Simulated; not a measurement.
# Polarisability and absorbance of two-dimensional WS2, part 2 of 2

Wanted: the polarisability per area and the absorbance of a WS2 sheet.

DFT, PBE, plane-wave PAW, default files, scalar-relativistic, independent-particle optical response without local fields.

So far: Starting point; Relaxation.

**3. Ground state and bands**

The self-consistent density comes first; it also tells whether there is a gap, which decides the occupations and the need for a Drude term.

This step: DFT, PBE, plane-wave PAW, default files, scalar-relativistic, ground state.

The cell differs from the one that the last finished run ended in (c 30.050 → 18.140 Å).

input.yaml

```yaml
crystal:
  lattice:
    - [3.1873855034, 0.0, 0.0]
    - [-1.5936927517, 2.7603568176, 0.0]
    - [0.0, 0.0, 18.14]
  atoms:
    - { symbol: W, position: [0.0, 0.0, 0.5] }
    - { symbol: S, position: [0.3333333333, 0.6666666667, 0.4133872889] }
    - { symbol: S, position: [0.3333333333, 0.6666666667, 0.5866127111] }
kpoints:
  mp_grid: { grid: [10, 10, 1] }
  band_path:
    path:
      - [0.0, 0.0, 0.0]
      - [0.5, 0.0, 0.0]
      - [0.33333333, 0.33333333, 0.0]
      - [0.0, 0.0, 0.0]
    npoints: 20
scf:
  occupations: { method: fermi_dirac, width: 0.05 }
  n_extra_bands: 7
hamiltonian:
  xc: pbe
  pseudopotentials: { kind: paw }
output:
  forces: true
  stress: true
  populations: true
  write_bands: true
  write_density: true
  write_potential: true
  elf: true
  volumetric_format: npy
```

The run is started by

```bash
> dft run input.yaml --threads 4 --pin off --max-ram 8192MiB --backend cpu --events-out ev --progress --plain --runs-dir out
```

Numbers of over 12 decimals in the logs are rounded to 6 here.

The program printed:

```text
[...]
Crystal: 3 atoms, lattice volume = 159.602 Å³
Basis set: ecut = 420 eV, 3145 PW (Γ), exchange–correlation on 48×48×250 points (8 copies of the dense FFT grid, shifted against one another)
Bands: 20, of which v1, the nominal top of the filled ones, is band 13 counted from 1 (12 counted from 0)
Symmetry: 12 space group operations
[...]
k-points: 14 of 100 (time reversal used)
[...]
SCF iter   1: F=—  HF=-12191.430535 eV  |F-HF|=—  |Δ(HF+E_count)|=         —  Δρ=3.28e-3  dr2=1.88e-2  ethr=1.77e-3  ⟨swp⟩=8.7  Hψ=1896  notcnv=0  defer=1
[...]
SCF iter   8: F=-12191.437062 eV  HF=-12191.437062 eV  |F-HF|=3.02e-9  |Δ(HF+E_count)|=   1.80e-8  Δρ=4.58e-7  dr2=3.97e-10  ethr=1.15e-11  ⟨swp⟩=9.1  Hψ=1849  notcnv=0
SCF 1 converged in 8 iterations: F = -12191.437062 eV  dr2 = 3.97e-10
[...]
NSCF: frozen V_eff on 61 k-points
WARN: The output density's exchange-correlation potential varies sharply where the density is thin. Do not read a vacuum level from v_tot or v_xc, or from such a field of the output density. On a cell that repeats whose density bears no net charge and no dipole along the vacuum's axis use v_es (v_loc + v_h of the components); under efield.dipole_correction with no amplitude use v_es + v_field, which holds any externa [...]
SCF converged after 8 iterations
an eigenvalue changed by more than its tolerance at an iteration that met the thresholds in force, so the SCF went on 1 time: the last check found none over its tolerance
Free energy (F): -12191.437062 eV
[...]
Internal energy: -12191.437062 eV  (E = F + TS)
E sigma→0 (E₀):  -12191.437062 eV
Fermi energy:    0.845300 eV
[...]
--- Forces (eV/Å), atoms counted from 1 ---
  atom   1  W      0.00000000    -0.00000000     0.00000000
  atom   2  S      0.00000000     0.00000000    -0.00003529
  atom   3  S      0.00000000     0.00000000     0.00003529
  max |Σ_I F_I| component: 1.39e-17 eV/Å
--- Stress (GPa, compression-positive) ---
        0.001117       0.000000      -0.000000
        0.000000       0.001117      -0.000000
       -0.000000      -0.000000      -0.000038
  P = ⅓ Tr σ = 0.0007 GPa (0.007 kbar)
--- Band table (eV; the first three rows and the last of 14) ---
  k-point 0: bands = [... 9 lower, -2.2071, -1.7254, -1.7254, -0.1479, 2.7634, 2.7634, 2.9122, 2.9122, ... 3 higher]
  k-point 1: bands = [... 9 lower, -2.7311, -1.9743, -1.4909, -0.2378, 2.5469, 2.6431, 2.7720, 3.0587, ... 3 higher]
  k-point 2: bands = [... 9 lower, -2.5069, -2.3724, -1.5885, -0.6513, 2.1791, 2.5107, 2.7861, 3.6727, ... 3 higher]
  k-point 13: bands = [... 9 lower, -3.9198, -3.4097, -2.3754, -0.2617, 1.8948, 3.2682, 3.7381, 5.2739, ... 3 higher]
--- Löwdin populations: 3 sites ---
  site symbol       q [e]
     0      W     13.5218
     1      S      6.1198
     2      S      6.1198
  spilling = 0.009180 (of n_electrons = 26.000000)
```

Wall time 2.9 s (4 threads of Arm Neoverse V2, shared host); peak memory 0.43 GiB; 11 s of CPU time.

The column dr2 measures how far the density is from self-consistency, as an energy; F and HF (Harris–Foulkes) agree once it is small.

This step gave:

| Item | Value |
| --- | --- |
| free energy | -12191.4371 eV |
| Fermi energy | 0.8453 eV |
| gap by band count | 2.043 eV |
| electrons | 26 |
| symmetry operations | 12 |
| gap on the k-mesh | 2.043 eV |
| gap on the path | 1.810 eV |
| least direct gap on the path | 1.810 eV |

There is a gap, 1.81 eV on the path, so no carriers' term is needed.

Electronic bands along the path, in eV, zero at the Fermi level; v1 is the highest filled band, c1 the lowest empty one:

| point | v4 | v3 | v2 | v1 | c1 | c2 | c3 | c4 |
| --- | --- | --- | --- | --- | --- | --- | --- | --- |
| Γ | -3.05 | -2.57 | -2.57 | -0.99 | 1.92 | 1.92 | 2.07 | 2.07 |
| halfway | -3.63 | -2.96 | -2.60 | -1.80 | 1.35 | 1.58 | 2.19 | 3.12 |
| M | -4.35 | -3.07 | -2.23 | -1.87 | 1.88 | 2.32 | 3.07 | 3.74 |
| halfway | -4.37 | -3.74 | -3.09 | -1.39 | 1.56 | 2.59 | 2.86 | 3.80 |
| K | -4.83 | -4.18 | -3.32 | -0.96 | 0.85 | 2.38 | 3.06 | 4.53 |
| halfway | -4.38 | -3.22 | -2.31 | -1.81 | 1.07 | 1.83 | 2.02 | 3.57 |
| Γ | -3.05 | -2.57 | -2.57 | -0.99 | 1.92 | 1.92 | 2.07 | 2.07 |

ELF in the ca plane at fractional y = 0.667, with atoms of S within 0.2 Å of it. It is the smooth field of the valence electrons, not physical close to the nuclei.

Ten even steps from '0' (0.00) to '9' (0.94), each cell a mean:
```
00000000000000001233123223321000000000000000
00000000000000001122123112210000000000000000
00000000000000246776422257765310000000000000
00000000000002689988732588899741000000000000
00000000000014899715732572399963000000000000
00000000000014899614732562399963000000000000
00000000000013689878732587799851000000000000
00000000000000257787422368876410000000000000
```
Atoms in or near the plane, at fractional coordinates: S at (0.41, 0.33), S at (0.59, 0.33).

Electrostatic potential energy in the ca plane at fractional y = 0.667, with atoms of S within 0.2 Å of it. With pseudopotentials it is smooth inside the atoms' cores, unlike the true potential.

Ten even steps from '0' (-34 eV) to '9' (6 eV), each cell a mean:
```
99999999999999999998743578999999999999999999
99999999999999999998643578999999999999999999
99999999999999999877766777789999999999999999
99999999999999997213777751158999999999999999
99999999999999994000588710017999999999999999
99999999999999994010488710017999999999999999
99999999999999997102688740048999999999999999
99999999999999999767766776789999999999999999
```
Atoms in or near the plane, at fractional coordinates: S at (0.41, 0.33), S at (0.59, 0.33).

**4. Spectrum**

The spectrum is a sum over vertical transitions between filled and empty bands at the fixed density, so many empty bands are needed.

This step: DFT, PBE, plane-wave PAW, default files, scalar-relativistic, independent-particle optical response without local fields.

input.yaml, the sections that differ from step 3:

```yaml
kpoints:
  mp_grid: { grid: [10, 10, 1] }
scf:
  occupations: { method: fixed }
output:
  optics:
    e_range: [0, 20]
    de: 0.05
    sigma: 0.1
    nscf_kmesh: { grid: [18, 18, 1] }
    bands: { spectra_wanted_up_to: 20 }
# crystal, hamiltonian: as in step 3
```

The program printed:

```text
[...]
Crystal: 3 atoms, lattice volume = 159.602 Å³
Basis set: ecut = 420 eV, 3145 PW (Γ)
Bands: 17, of which v1, the nominal top of the filled ones, is band 13 counted from 1 (12 counted from 0)
Symmetry: 12 space group operations
[...]
k-points: 14 of 100 (time reversal used)
[...]
SCF iter   1: F=—  HF=-12191.431204 eV  |F-HF|=—  |Δ(HF+E_count)|=         —  Δρ=3.30e-3  dr2=2.13e-2  ethr=1.77e-3  ⟨swp⟩=6.2  Hψ=1264  notcnv=0  defer=22
[...]
SCF iter   9: F=-12191.437262 eV  HF=-12191.437262 eV  |F-HF|=7.28e-12  |Δ(HF+E_count)|=  2.84e-10  Δρ=5.94e-8  dr2=6.83e-12  ethr=1.00e-12  ⟨swp⟩=6.0  Hψ=1370  notcnv=0
SCF 1 converged in 9 iterations: F = -12191.437262 eV  dr2 = 6.83e-12
[...]
output.optics: what the bands over the 67 summed would add to eps1, eps2 and the energy-loss function is held between a lower and an upper bound (7 Lanczos steps). eps1, eps2 and their loss function (loss_summed_bands) are given on every row as the summed bands alone make them. Along an axis, on a row where the two bounds hold the loss function to about 1 % of the greater of itself and 0.5 % of |1/eps|, its cell (loss_completed) is given, with the completed eps1 and eps2 that it is formed of (a cell that is left empty reads nan in the table and null in the record). The two bounds hold it so along every axis on all 401 rows up to 20.000 eV. [rest of the remark cut]
SCF converged after 9 iterations
Free energy (F): -12191.437262 eV
[...]
Internal energy: -12191.437262 eV  (E = F + TS)
E sigma→0 (E₀):  -12191.437262 eV
Fermi energy:    -0.147917 eV
[...]
--- Band table (eV; the first three rows and the last of 14) ---
  k-point 0: bands = [... 9 lower, -2.2071, -1.7254, -1.7254, -0.1479, 2.7634, 2.7634, 2.9122, 2.9122]
  k-point 1: bands = [... 9 lower, -2.7311, -1.9743, -1.4909, -0.2378, 2.5469, 2.6431, 2.7720, 3.0587]
  k-point 2: bands = [... 9 lower, -2.5069, -2.3724, -1.5885, -0.6513, 2.1791, 2.5107, 2.7861, 3.6727]
  k-point 13: bands = [... 9 lower, -3.9198, -3.4097, -2.3754, -0.2617, 1.8948, 3.2682, 3.7381, 5.2739]
```

Run time: 28 s. Hardware: 4 threads; peak memory 1 GiB.

Read-outs, printed or worked out from the files:

* static polarisability along x: 6.591 Å
* onset (0.5 % absorbance, or the direct gap if higher): 1.810 eV
* strongest absorbance peak: 3.046 eV
* peak absorbance: 25.13 %
* least direct gap on the mesh: 1.810 eV
* bands summed: 67
* spectra valid up to: 26.83 eV
* program's estimate of the k-sum error in Im epsilon: 0.08 %
* electrons in the f-sum: 21.86

The absorbance of the free sheet, E ∥ x or y has structure finer than the step of the table below, so its rows give means over 0.5 eV, whole bins alone (the curve runs from 0 to 20 eV). Peaks (eV: height): 3.05: 25.1, 4.15: 19.2, 5.70: 17.9, 6.60: 18.7, 7.35: 17.1, 10.25: 14.6, 11.25: 16.6.

Absorbance of the free sheet, E ∥ x or y against photon energy; means over each step:

```csv
photon energy (eV),"absorbance of the free sheet, E ∥ x or y (%)"
1.0,0
1.5,0.0742
2.0,3.66
2.5,7.11
3.0,20.6
3.5,12.5
4.0,14.6
4.5,16.8
5.0,16.2
5.5,15.7
6.0,14.8
6.5,15.7
7.0,14.5
7.5,12.2
8.0,9.63
8.5,11.5
9.0,8.79
9.5,10.6
10.0,12.7
10.5,11.7
11.0,13.7
11.5,12.9
12.0,11.4
12.5,10.9
13.0,10.9
13.5,8.41
14.0,8.89
14.5,6.95
15.0,6.84
15.5,5.88
16.0,6.59
16.5,4.62
17.0,3.84
17.5,3.82
18.0,3.35
18.5,2.59
19.0,2.06
19.5,1.66
```

The Im polarisability per area, E ∥ x or y has structure finer than the step of the table below, so its rows give means over 0.5 eV, whole bins alone (the curve runs from 0 to 20 eV). Peaks (eV: height): 3.05: 17.8, 4.10: 9.22.

The Im polarisability per area, E ∥ x or y by photon energy; means over each step:

photon energy (eV), Im polarisability per area, E ∥ x or y (Å) and a bar:
```
      1.0        0.0 
      1.5        0.1 
      2.0        3.0 ######
      2.5        4.9 ###########
      3.0       14.0 ##############################
      3.5        6.5 ##############
      4.0        6.8 ###############
      4.5        7.1 ###############
      5.0        6.1 #############
      5.5        5.4 ###########
      6.0        4.6 ##########
      6.5        4.5 ##########
      7.0        3.9 ########
      7.5        3.0 ######
      8.0        2.1 ####
      8.5        2.4 #####
      9.0        1.7 ####
      9.5        2.0 ####
     10.0        2.3 #####
     10.5        2.0 ####
     11.0        2.3 #####
     11.5        2.1 ####
     12.0        1.7 ####
     12.5        1.6 ###
     13.0        1.5 ###
     13.5        1.1 ##
     14.0        1.1 ##
     14.5        0.8 ##
     15.0        0.8 ##
     15.5        0.6 #
     16.0        0.7 #
     16.5        0.5 #
     17.0        0.4 #
     17.5        0.4 #
     18.0        0.3 #
     18.5        0.2 
     19.0        0.2 
     19.5        0.1
```

Re polarisability per area, E ∥ x or y against photon energy:

| photon energy (eV) | Re polarisability per area, E ∥ x or y (Å) |
| --- | --- |
| 0 | 6.59 |
| 1 | 7.23 |
| 2 | 9.44 |
| 3 | 7.72 |
| 4 | 5.17 |
| 5 | -0.942 |
| 6 | -0.968 |
| 7 | -2.03 |
| 8 | -1.20 |
| 9 | -0.767 |
| 10 | -0.483 |
| 11 | -0.545 |
| 12 | -0.895 |
| 13 | -1.38 |
| 14 | -1.36 |
| 15 | -1.15 |
| 16 | -1.25 |
| 17 | -1.01 |
| 18 | -0.946 |
| 19 | -0.810 |
| 20 | -0.647 |

**5. Static response with local fields**

Perturbation theory gives the static response with local fields and the functional's kernel, and it needs no empty bands.

This step: DFT, PBE, plane-wave PAW, default files, scalar-relativistic, static field response by perturbation theory with local fields.

input.yaml, the sections that differ from step 4:

```yaml
crystal:
  lattice:
    - [3.1873855034, 0.0, 0.0]
    - [-1.5936927517, 2.7603568176, 0.0]
    - [0.0, 0.0, 18.14]
  atoms:
    - { symbol: W, position: [0.0, 0.0, 0.5] }
    - { symbol: S, position: [0.3333333333, 0.6666666667, 0.4133872889] }
    - { symbol: S, position: [0.3333333333, 0.6666666667, 0.5866127111] }
  periodic: [true, true, false]
dielectric: {}
# kpoints, scf, hamiltonian: as in step 4
# output: removed
```

The program printed:

```text
[...]
Warning: crystal.symmetry: narrowed to the stabiliser of the run's FFT grids — unitary ops 12 → 6. A dielectric: run reduces its k-points by its symmetry operations and, unless it solves one direction alone, fills in the field directions that it does not solve by them, which is exact only for operations that map its FFT grids onto themselves: under any other, a row that it fills in would bear another direction's share of the grids' error, or an atom's Born charges a like atom's. Excluded: 6 operations. The run can therefore solve more perturbations, solve them on more k-points, or both, and cost more. [rest of the remark cut]
[...]
Crystal: 3 atoms, lattice volume = 264.694 Å³
Basis set: ecut = 420 eV, 5249 PW (Γ), exchange–correlation on 48×48×432 points (8 copies of the dense FFT grid, shifted against one another)
Bands: 17, of which v1, the nominal top of the filled ones, is band 13 counted from 1 (12 counted from 0)
Symmetry: 12 space group operations
k-points: 31 of 100 (irreducible under 2 space group operations, time reversal used)
[...]
SCF iter   1: F=—  HF=-12191.429919 eV  |F-HF|=—  |Δ(HF+E_count)|=         —  Δρ=2.55e-3  dr2=2.08e-2  ethr=1.77e-3  ⟨swp⟩=8.0  Hψ=3623  notcnv=0  defer=55
[...]
SCF iter   9: F=-12191.437060 eV  HF=-12191.437060 eV  |F-HF|=7.42e-10  |Δ(HF+E_count)|=   6.10e-9  Δρ=7.31e-8  dr2=6.76e-12  ethr=1.00e-12  ⟨swp⟩=12.1  Hψ=3515  notcnv=0
SCF 1 converged in 9 iterations: F = -12191.437060 eV  dr2 = 6.76e-12
[...]
DFPT response loops at Γ: preconditioner auto → none (the input reference at scf.mixing.eps_inf says where Resta's filter doesn't serve); β = 0.50; Broyden in place of MSR1
── the response to a field inside a basis, on 12×12×1 k-points: an SCF that follows is theirs, and a resumed run solves both again ──
Bands: 14, of which v1, the nominal top of the filled ones, is band 13 counted from 1 (12 counted from 0)
k-points: 42
[...]
Eigensolver: Dense (42 Hₖ)
SCF iter   1: F=—  HF=-12191.430524 eV  |F-HF|=—  |Δ(HF+E_count)|=         —  Δρ=8.97e-5  dr2=4.28e-6  ethr=1.00e-1
[...]
SCF iter   4: F=-12191.430527 eV  HF=-12191.430527 eV  |F-HF|=7.35e-10  |Δ(HF+E_count)|=   1.17e-6  Δρ=2.28e-6  dr2=5.80e-9  ethr=4.49e-9
SCF 1 converged in 4 iterations: F = -12191.430527 eV  dr2 = 5.80e-9
[...]
SCF converged after 9 iterations
Free energy (F): -12191.437060 eV
[...]
Internal energy: -12191.437060 eV  (E = F + TS)
E sigma→0 (E₀):  -12191.437060 eV
Fermi energy:    -5.756798 eV
[...]
--- Band table (eV; the first three rows and the last of 31) ---
  k-point 0: bands = [... 9 lower, -7.8160, -7.3342, -7.3342, -5.7568, -2.8455, -2.8455, -2.6966, -2.6966]
  k-point 1: bands = [... 9 lower, -8.3400, -7.5832, -7.0998, -5.8467, -3.0620, -2.9658, -2.8369, -2.5502]
  k-point 2: bands = [... 9 lower, -8.1158, -7.9813, -7.1974, -6.2602, -3.4298, -3.0982, -2.8228, -1.9361]
  k-point 30: bands = [... 9 lower, -9.2186, -8.7991, -7.6507, -6.3156, -3.2545, -2.4557, -2.2136, -0.7507]
--- Dielectric response (ions clamped): 3 representative field directions + reference, inside a basis on a mesh of 144 k-points (Σ response iterations 15) ---
  ε∞ (high-frequency dielectric tensor):
        3.619574     0.000000     0.000000
        0.000000     3.619574     0.000000
        0.000000     0.000000     1.169227
  α∞ (the layer's polarisability for a field applied outside it; Å, Gaussian; ε∞ is over the cell's 30.085 Å):
        6.271412     0.000000     0.000000
        0.000000     6.271412     0.000000
        0.000000     0.000000     0.405140
  Born effective charges Z* (e; rows j = field, columns β = displacement):
    site 0:
        -0.49709   -0.00000   -0.00000
         0.00000   -0.49709    0.00000
         0.00000    0.00000   -0.04865
    site 1:
         0.24854    0.00000    0.00000
        -0.00000    0.24854    0.00000
        -0.00000    0.00000    0.02433
    site 2:
         0.24854    0.00000   -0.00000
        -0.00000    0.24854   -0.00000
         0.00000   -0.00000    0.02433
  Z* charge neutrality: 9.546e-4 e pre-enforcement
  solved inside a basis spanned on kpoints, on 12×12×1 k-points transformed towards the longest dipole: ε∞ is read to err by 1.1e-2, Z* by 1.5e-2 e (field_mesh: kpoints solves on kpoints); Z* is corrected for what the basis lacks
```

Run time: 29 s. Hardware: 4 threads; peak memory 1 GiB; 1.8 min of CPU time.

This step gave:

| Property | Result |
| --- | --- |
| static polarisability along x | 6.271 Å |

Polarisability per area with local fields (Å):

```
6.27 0.00 0.00
0.00 6.27 0.00
0.00 0.00 0.41
```

Diagonal elements. Born, by row:

```
atom  Z*xx (e)  Z*yy (e)  Z*zz (e)
  W1    -0.497    -0.497    -0.049
  S2     0.249     0.249     0.024
  S3     0.249     0.249     0.024
```

The principal values of the polarisability per area with local fields are 0.41, 6.27 and 6.27 Å.

**6. Outcome**

```json
{"gap on the path": "1.81 eV", "least direct gap on the path": "1.81 eV", "static polarisability along x": "6.59 Å", "onset (0.5 % absorbance, or the direct gap if higher)": "1.81 eV", "strongest absorbance peak": "3.05 eV", "peak absorbance": "25.1 %", "static polarisability along x (static response with local fields)": "6.27 Å"}
```

At this level (PBE, independent particles) the WS2 sheet has a static in-plane polarisability of 6.59 Å (6.27 Å with local fields) and absorbs 4.1 % of green light at normal incidence. The gap on the path is direct, 1.81 eV. Lines 0.1 eV wide carry a tail of absorption under the direct gap, past the threshold already at 1.72 eV. In the base run the highest peak of the absorbance is 25.1 % of normally incident light, at 3.05 eV (E ∥ x, up to 20 eV). With local fields and the functional's kernel the static response is 6.27 against 6.59 for independent particles (-5 %). In the base spectrum excitons and phonon-assisted transitions are missing, and so are local fields; PBE gaps are as a rule too small, which pulls the onset down and the polarisability up. In the base run ε includes the program's bounded estimate of what the bands above those summed add. Spin-orbit coupling is left out although heavy atoms are present. In the base run the cell is 18.1 Å high, and the in-plane polarisability is (ε − 1) times that height over 4π; a run in another cell uses its own height.

[Logs are printed without paths, hosts, clocks, repeated set-up lines and the standing remarks that a program may print on its own settings, such as how far it seeks lower states.]

[Hosts, paths, dates, database ids (printed as entryN), source tags and the programs' standing remarks are cut or masked in the printed files.]
